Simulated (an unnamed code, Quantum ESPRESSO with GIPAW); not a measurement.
## Geometry and NMR shieldings of RbBr

Shieldings are sensitive to bond lengths. How much do they change when the atoms and cell of RbBr are relaxed?

Method: DFT, PBE, plane-wave PAW, default files, scalar-relativistic, relaxation, in the unnamed code.

The database entry behind the starting cell differs from later determinations by our own check (about 0.5 % short), so it need not match the best structure at ambient conditions.

## Step 1: The starting structure

It takes space group Fm-3m (No. 225, cubic). The conventional cell has a = 6.854 Å, b = 6.854 Å, c = 6.854 Å, α = 90.00°, β = 90.00°, γ = 90.00°. Nearest to Rb lie 6 Br at 3.43 Å. Br has 6 Rb at 3.43 Å nearest. Farther neighbours and most contacts between anions are not listed.

The unnamed code does the relaxation; the shieldings come from Quantum ESPRESSO with GIPAW.

## Step 2: A first single point

A self-consistent run at fixed geometry supplies the density and the potential.

input.yaml reads:

```yaml
crystal:
  lattice:
    - [0.0, 3.427, 3.427]
    - [3.427, 0.0, 3.427]
    - [3.427, 3.427, 0.0]
  atoms:
    - { symbol: Rb, position: [0.0, 0.0, 0.0] }
    - { symbol: Br, position: [0.5, 0.5, 0.5] }
kpoints:
  mp_grid: { grid: [5, 5, 5] }
scf:
  occupations: { method: fermi_dirac, width: 0.02 }
hamiltonian:
  xc: pbe
output:
  forces: true
  stress: true
  efg: { quadrupole_moments_barn: { Rb: 0.1335, Br: 0.2579 } }
```

Launch:

```console
$ dft run input.yaml --threads 2 --pin off --max-ram 4096MiB --backend cpu --events-out ev --progress --plain --runs-dir out
```

Numbers of over 12 decimals in the logs are rounded to 6 here.

The program printed:

```text
Rb: output.efg is read without spin–orbit coupling, which moves field gradients at and beside such atoms by some per cent and up to a factor of two; PAW files take it under magnetization.noncollinear and magnetization.spin_orbit
Engine: dft, x86_64-unknown-linux-gnu
Pseudopotentials: kind: paw
Pseudopotential: Rb, paw, valence charge 9, recommended cutoff 420 eV (normal), Rb.paw
Pseudopotential: Br, paw, valence charge 7, recommended cutoff 420 eV (normal), Br.paw
Functional definition: PBE
  parameter kappa = 0.804
  parameter beta = 0.066725
  exchange = pbe_x(kappa = kappa, mu = beta*pi^2/3)
  correlation = pbe_c(beta = beta)
Crystal: 2 atoms, lattice volume = 80.496 Å³
Basis set: ecut = 420 eV, 1591 PW (Γ), exchange–correlation on 72×72×72 points (8 copies of the dense FFT grid, shifted against one another)
Bands: 12, of which v1, the nominal top of the filled ones, is band 8 counted from 1 (7 counted from 0)
Symmetry: 48 space group operations
Space group: Fm-3m (ITA 225), of the structure as read, at distance tolerance 4.3e-5 Å
k-points: 10 of 125
Non-local potential: Rb, projectors of the file, l = 0: 3, l = 1: 2, l = 2: 2
Non-local potential: Br, projectors of the file, l = 0: 2, l = 1: 2, l = 2: 2
PAW form: soft (Blöchl's): semilocal exchange-correlation on the pseudo side does not see the compensation charge
PAW one-centre angular grid: Rb, 110 points (default); XC on 64 Gauss nodes
PAW one-centre angular grid: Br, 110 points (default); XC on 64 Gauss nodes
Initial density: superposition of atomic densities (neutral atoms: chi_scale 0, normalization atom), corrected by the library's trained network
Initial wavefunctions: pseudopotential atomic-orbital guess
Functional: x = pbe(κ = 0.804, μ = 0.219515), c = pbe(β = 0.066725)
SCF iter   1: F=—  HF=-6054.053067 eV  |F-HF|=—  |Δ(HF+E_count)|=         —  Δρ=2.56e-4  dr2=8.79e-5  ethr=1.77e-3  ⟨swp⟩=8.5  Hψ=888  notcnv=0
preconditioner: auto → none  [insulator: Δε(μ)=4.357 eV  Ē_g=13.349 eV  σ=0.020 eV  W_gap=1.00  n_scr=14 (ndim 8)  ℏωp=15.5 eV  f_vac=0.082  D(μ)=0.00/eV (n_scr^D=0)  ε∞_Penn≈2.3]
SCF iter   2: F=—  HF=-6054.053303 eV  |F-HF|=—  |Δ(HF+E_count)|=   2.36e-4  Δρ=7.96e-5  dr2=2.70e-6  ethr=5.50e-7  ⟨swp⟩=3.3  Hψ=365  notcnv=0
SCF iter   3: F=—  HF=-6054.053319 eV  |F-HF|=—  |Δ(HF+E_count)|=   1.54e-5  Δρ=3.66e-5  dr2=5.79e-7  ethr=1.69e-8  ⟨swp⟩=2.2  Hψ=185  notcnv=0
iter 4 did not close the SCF: its close was put off for the readings that it lacked (scf_convergence_deferred on its scf_iter line)
SCF iter   4: F=-6054.053324 eV  HF=-6054.053324 eV  |F-HF|=5.98e-8  |Δ(HF+E_count)|=   5.70e-6  Δρ=4.05e-6  dr2=5.53e-9  ethr=3.62e-9  ⟨swp⟩=2.0  Hψ=190  notcnv=0
iter 5 did not close the SCF: its close was put off for the readings that it lacked (scf_convergence_deferred on its scf_iter line)
SCF iter   5: F=-6054.053324 eV  HF=-6054.053324 eV  |F-HF|=8.57e-10  |Δ(HF+E_count)|=   6.52e-8  Δρ=5.86e-7  dr2=3.09e-10  ethr=3.46e-11  ⟨swp⟩=2.0  Hψ=198  notcnv=0
SCF iter   6: F=-6054.053324 eV  HF=-6054.053324 eV  |F-HF|=6.37e-11  |Δ(HF+E_count)|=  9.84e-10  Δρ=2.18e-7  dr2=1.62e-11  ethr=1.93e-12  ⟨swp⟩=1.0  Hψ=352  notcnv=0
SCF 1 converged in 6 iterations: F = -6054.053324 eV  dr2 = 1.62e-11
[...]
SCF converged after 6 iterations
Free energy (F): -6054.053324 eV
Harris-Foulkes:  -6054.053324 eV  (|F-HF|=6.37e-11)
Internal energy: -6054.053324 eV  (E = F + TS)
E sigma→0 (E₀):  -6054.053324 eV
Fermi energy:    3.414284 eV
--- Per-component energies (eV) ---
  E_band       = -107.159866
  E_kinetic    = 327.414452
  E_local      = -799.828008  (includes V_loc(G=0)·N_el)
  E_nonlocal   = 243.417156
  E_hartree    = 206.208910
  E_xc         = -396.353493
  E_vxc        = -242.073759  (∫ρ·V_xc dr)
  E_paw        = -4864.572892  (= ΣΔE_a)
  E_vpaw       = -48.507494  (= ΣTr[D̂ρ^β])
  E_aug_tail   = -0.000001  (compensation charges beyond the density's cutoff)
  E_ewald      = -770.339449
  E_smearing   = -0.000000  (= −TS)
  E_closure    = -0.000000  (closes the sum)
  Σ components = -6054.053324   (vs F -6054.053324, Δ=0.00e0)
--- Forces (eV/Å), atoms counted from 1 ---
  atom   1  Rb    -0.00000000     0.00000000     0.00000000
  atom   2  Br     0.00000000     0.00000000    -0.00000000
  max |Σ_I F_I| component: 3.12e-30 eV/Å
--- Stress (GPa, compression-positive) ---
        1.001293      -0.000000      -0.000000
       -0.000000       1.001293       0.000000
        0.000000      -0.000000       1.001293
  P = ⅓ Tr σ = 1.0013 GPa (10.013 kbar)
--- PAW observables at the nuclei: V_zz in 10²¹ V/m², potentials from the cell's mean, atoms counted from 1 ---
  atom   1  Rb V_zz =    -0.000000   η = 0.0000   by run symmetry: forbidden   C_q = -0.0000 MHz
            electrostatic potential = -5303.240490 V   contact ρ = none
  atom   2  Br V_zz =    +0.000000   η = 0.0000   by run symmetry: forbidden   C_q = +0.0000 MHz
            electrostatic potential = -4905.254995 V   contact ρ = none
```

Wall time 1.6 s (2 threads of AMD EPYC 9R45, shared host); peak memory 0.4 GiB.

| Quantity | Value |
| --- | --- |
| free energy | -6054.0533 eV |
| Fermi energy | 3.414 eV |
| gap by band count | 4.365 eV |
| electrons | 16 |
| symmetry operations | 48 |
| pressure | 1.001 GPa |

The run ends at a pressure of 1.00 GPa.

## Step 3: Relaxing the atoms

Cell and atoms are relaxed together, until forces and stress fall under their thresholds.

input.yaml, the sections that differ from step 2:

```yaml
scf:
  occupations: { method: fixed }
relax:
  f_tol: 0.015
  max_steps: 80
  cell: {}
output:
  forces: true
  write_density: true
  write_potential: true
  elf: true
  volumetric_format: npy
# crystal, kpoints, hamiltonian: as in step 2
```

The program printed:

```text
[...]
Crystal: 2 atoms, lattice volume = 80.496 Å³
Basis set: ecut = 420 eV, 1591 PW (Γ), exchange–correlation on 72×72×72 points (8 copies of the dense FFT grid, shifted against one another)
Bands: 12, of which v1, the nominal top of the filled ones, is band 8 counted from 1 (7 counted from 0)
[... 1 set-up line as in the run before ...]
[...]
k-points: 10 of 125
[...]
SCF iter   1: F=—  HF=-6054.053070 eV  |F-HF|=—  |Δ(HF+E_count)|=         —  Δρ=2.55e-4  dr2=8.71e-5  ethr=1.77e-3  ⟨swp⟩=6.1  Hψ=699  notcnv=0  defer=18
[...]
SCF iter   6: F=-6054.053324 eV  HF=-6054.053324 eV  |F-HF|=3.55e-11  |Δ(HF+E_count)|=  9.75e-10  Δρ=1.79e-7  dr2=1.10e-11  ethr=1.60e-12  ⟨swp⟩=5.2  Hψ=665  notcnv=0
SCF 1 converged in 6 iterations: F = -6054.053324 eV  dr2 = 1.10e-11
[...]
relax step   1: F+E_penalty+E_count = -6054.05332435 eV  Δ(F+E_penalty+E_count) = +0.000e0 eV  max|allowed force component| = 1.890e-30 eV/Å  Δτ_max = 0.0000 Å  P = +1.001 GPa  Ω = 80.496 Å³  (6 SCF iters, accepted)
[...]
relax step   2: F+E_penalty+E_count = -6054.06534921 eV  Δ(F+E_penalty+E_count) = -1.202e-2 eV  max|allowed force component| = 1.394e-29 eV/Å  Δτ_max = 0.0000 Å  P = +0.514 GPa  Ω = 83.078 Å³  energy of the carried Pulay correction = -7.280e-5 eV  (5 SCF iters, dr2 threshold 2.00e-7 eV, accepted)
[...]
relax step   3: F+E_penalty+E_count = -6054.07035091 eV  Δ(F+E_penalty+E_count) = -5.002e-3 eV  max|allowed force component| = 1.561e-30 eV/Å  Δτ_max = 0.0000 Å  P = +0.060 GPa  Ω = 85.990 Å³  energy of the carried Pulay correction = -1.522e-4 eV  (5 SCF iters, dr2 threshold 2.00e-7 eV, accepted)
[...]
relax step   4: F+E_penalty+E_count = -6054.07042049 eV  Δ(F+E_penalty+E_count) = -6.958e-5 eV  max|allowed force component| = 9.203e-31 eV/Å  Δτ_max = 0.0000 Å  P = +0.004 GPa  Ω = 86.390 Å³  energy of the carried Pulay correction = -1.629e-4 eV  (4 SCF iters, dr2 threshold 9.00e-9 eV, accepted)
[...]
relax step   5: F+E_penalty+E_count = -6054.07055092 eV  Δ(F+E_penalty+E_count) = -1.304e-4 eV  max|allowed force component| = 5.440e-30 eV/Å  Δτ_max = 0.0000 Å  P = +0.003 GPa  Ω = 86.390 Å³  stress off target by 2.57e-3 GPa  SCF on the basis re-selected at this cell (its energy is not comparable with the rows above)  (5 SCF iters)
basis re-selected at this cell: Δ(F+E_penalty+E_count) = -1.304e-4 eV, ΔP = -0.002 GPa vs the last step (what re-selecting the basis moved, of the pressure what is left beyond the Pulay correction that the steps carried, after the strain that the cell walked since its last selection, with what the two solves' SCF thresholds leave and, on support functions, any second-order correction that the steps lacked; it is no m [...]
SCF converged after 5 iterations
Free energy (F): -6054.070551 eV
[...]
Internal energy: -6054.070551 eV  (E = F + TS)
E sigma→0 (E₀):  -6054.070551 eV
Fermi energy:    0.764029 eV
[...]
--- Stress (GPa, compression-positive) ---
        0.002574      -0.000000      -0.000000
       -0.000000       0.002574      -0.000000
       -0.000000       0.000000       0.002574
  P = ⅓ Tr σ = 0.0026 GPa (0.026 kbar)
--- Band table (eV; the first three rows and the last of 10) ---
  k-point 0: bands = [... 4 lower, -7.8745, 0.7640, 0.7640, 0.7640, 4.9549, 8.0185, 8.0185, 8.0185]
  k-point 1: bands = [... 4 lower, -7.8639, 0.4071, 0.6568, 0.6568, 5.7751, 7.8512, 8.4542, 8.4542]
  k-point 2: bands = [... 4 lower, -7.8471, -0.0419, 0.4949, 0.4949, 7.1577, 8.0837, 9.6017, 9.6017]
  k-point 9: bands = [... 4 lower, -7.8681, 0.2315, 0.4560, 0.4980, 7.4018, 7.8737, 8.8797, 9.6056]
--- Relaxed structure (4 steps of the walk, 4 accepted, 1 SCFs on fresh bases) ---
  F+E_penalty+E_count = -6054.07055092 eV   max|allowed force component| = 5.440e-30 eV/Å   (the final SCF, on the basis selected at the relaxed cell)
  cell:  # Å, volume = 86.3902 Å³
    - [0, 3.508688, 3.508688]
    - [3.508688, 0, 3.508688]
    - [3.508688, 3.508688, 0]
  atoms:
    - { symbol: Rb, position: [0, 0, 0] }
    - { symbol: Br, position: [0.5, 0.5, 0.5] }
```

Run time: 1.9 s. Hardware: 2 threads; peak memory 0.39 GiB; 2.7 s of CPU time.

Relaxation path:

```csv
step,energy less that of the first step (eV),largest force component (eV/Å),pressure (GPa),volume (Å³)
1,0.0000,0.0000,1.00,80.50
2,-0.0120,0.0000,0.51,83.08
3,-0.0170,0.0000,0.06,85.99
4,-0.0171,0.0000,0.00,86.39
5*,-0.0172,0.0000,0.00,86.39
```

Relaxation steps marked * repeat the geometry before them on a plane-wave basis chosen anew for their cell, so energy and pressure can jump there.

The run keeps the 48 symmetry operations that it works with, so distortions that break them were not tested.

```csv
"conventional cell, symmetrised",before,after,change
a (Å),6.854,7.017,+2.4 %
b (Å),6.854,7.017,+2.4 %
c (Å),6.854,7.017,+2.4 %
volume (Å³/atom),40.25,43.20,+7.3 %
```

The relaxed structure:

```xyz
2
Lattice="0.0000 3.5087 3.5087 3.5087 0.0000 3.5087 3.5087 3.5087 0.0000" Properties=species:S:1:pos:R:3 pbc="T T T"
Rb    0.0000    0.0000    0.0000
Br    3.5087    3.5087    3.5087
```

The relaxation ends with a pressure of 0.00 GPa.

## Step 4: Shieldings on the relaxed structure

The current that a uniform magnetic field induces gives the shielding at each nucleus.

pw.x and gipaw.x (a patched development version of Quantum ESPRESSO), PBE, 55 Ry, mesh 5×5×5.

nmr.in reads:

```
&inputgipaw
  job = 'nmr'
  prefix = 'x'
  tmp_dir = './tmp/'
  restart_mode = 'from_scratch'
  verbosity = 'low'
  q_gipaw = 0.01
  spline_ps = .true.
  conv_threshold = 1.0d-14
  use_nmr_macroscopic_shape = .true.
  pawproj(1) = .true.
  pawproj(2) = .true.
/
```

Launch:

```console
$ mpirun -np 2 gipaw.x -nk 2 -in nmr.in > nmr.out
```

The program printed:

```text
[a note of our patched build left out]

     Parallelizing q-star over 1 images

     IMPORTANT: XC functional enforced from input :
     Exchange-correlation= PBE
                           (   1   4   3   4   0   0   0)
     Any further DFT definition will be discarded
     Please, verify this is what you really want

     Check: negative core charge=   -0.000001
[...]
projs nearly linearly dependent: l=0  n1,n2= 1, 2  s=  0.99581283
[...]
alpha_pv=     49.1506 eV

     spline_ps is .false., expect some extrapolation errors

     q-space interpolation up to    66.00 Rydberg

     GIPAW job: nmr
     NMR macroscopic correction: yes
             0.6667          0.0000          0.0000
             0.0000          0.6667          0.0000
             0.0000          0.0000          0.6667
[...]
Computing the magnetic susceptibility     isolve=0    ethr=  0.1000E-13
     Starting from scratch
     k-point #    1 of     5      pool #  1
[...]
End of magnetic susceptibility calculation

[...]
Atom  1  Rb  pos: (  0.000000  0.000000  0.000000)  para sigma:       -1088.20
[...]
Atom  2  Br  pos: (  0.707107  0.707107  0.707107)  para sigma:       -1027.76
[...]
Paramagnetic US occ-occ contribution in ppm:

     Atom  1  Rb  pos: (  0.000000  0.000000  0.000000)  para_oo sigma:           0.31
[...]
Atom  2  Br  pos: (  0.707107  0.707107  0.707107)  para_oo sigma:           0.11
[...]
Paramagnetic US L_R Q_R contribution in ppm:

     Atom  1  Rb  pos: (  0.000000  0.000000  0.000000)  para_lq sigma:         730.41
[...]
Atom  2  Br  pos: (  0.707107  0.707107  0.707107)  para_lq sigma:         499.73
[...]
Total NMR chemical shifts in ppm: ---------------------------------------
     (adopting the Simpson convention for anisotropy and asymmetry)-----------

     Atom  1  Rb  pos: (  0.000000  0.000000  0.000000)  Total sigma:        3069.04
[...]
Rb      1    anisotropy:      0.00    eta:    0.0000
[...]
Atom  2  Br  pos: (  0.707107  0.707107  0.707107)  Total sigma:        2648.44
[...]
Br      2    anisotropy:     -0.00    eta:    0.0000
[...]
JOB DONE.
```

Before and after, with the shape term (7.7 ppm in this log) taken off:

```csv
site,atom no.,mean bond before (Å),after (Å),σ_iso before (ppm),after (ppm)
Rb,1,3.427,3.509,3005.3,3061.3
Br,2,3.427,3.509,2566.6,2640.7
```

## Step 5: What came out

| Quantity | Value |
| --- | --- |
| σ_iso of Rb | 3061 ppm |
| σ_iso of Br | 2641 ppm |

What this shows: The largest change of shielding is +74.1 ppm, on Br. The largest move of an atom is 0.000 Å in the cell's frame. The scalar-relativistic files are used with non-relativistic response operators, which weighs most on the heavy atoms' own shieldings. This build of gipaw.x prints that it is not audited and that its numbers are no references by themselves. The session's other runs are not shown; 0 of its 20 runs failed.

[Banner, clock, file and message-heading lines were taken out of the pw.x and gipaw.x logs.]

[Logs are printed without paths, hosts, clocks, repeated set-up lines and the standing remarks that a program may print on its own settings, such as how far it seeks lower states.]

[Hosts, paths, dates, database ids (printed as entryN), source tags and the programs' standing remarks are cut or masked in the printed files.]

[This study's Quantum ESPRESSO runs used a patched development version (8.0dev).]
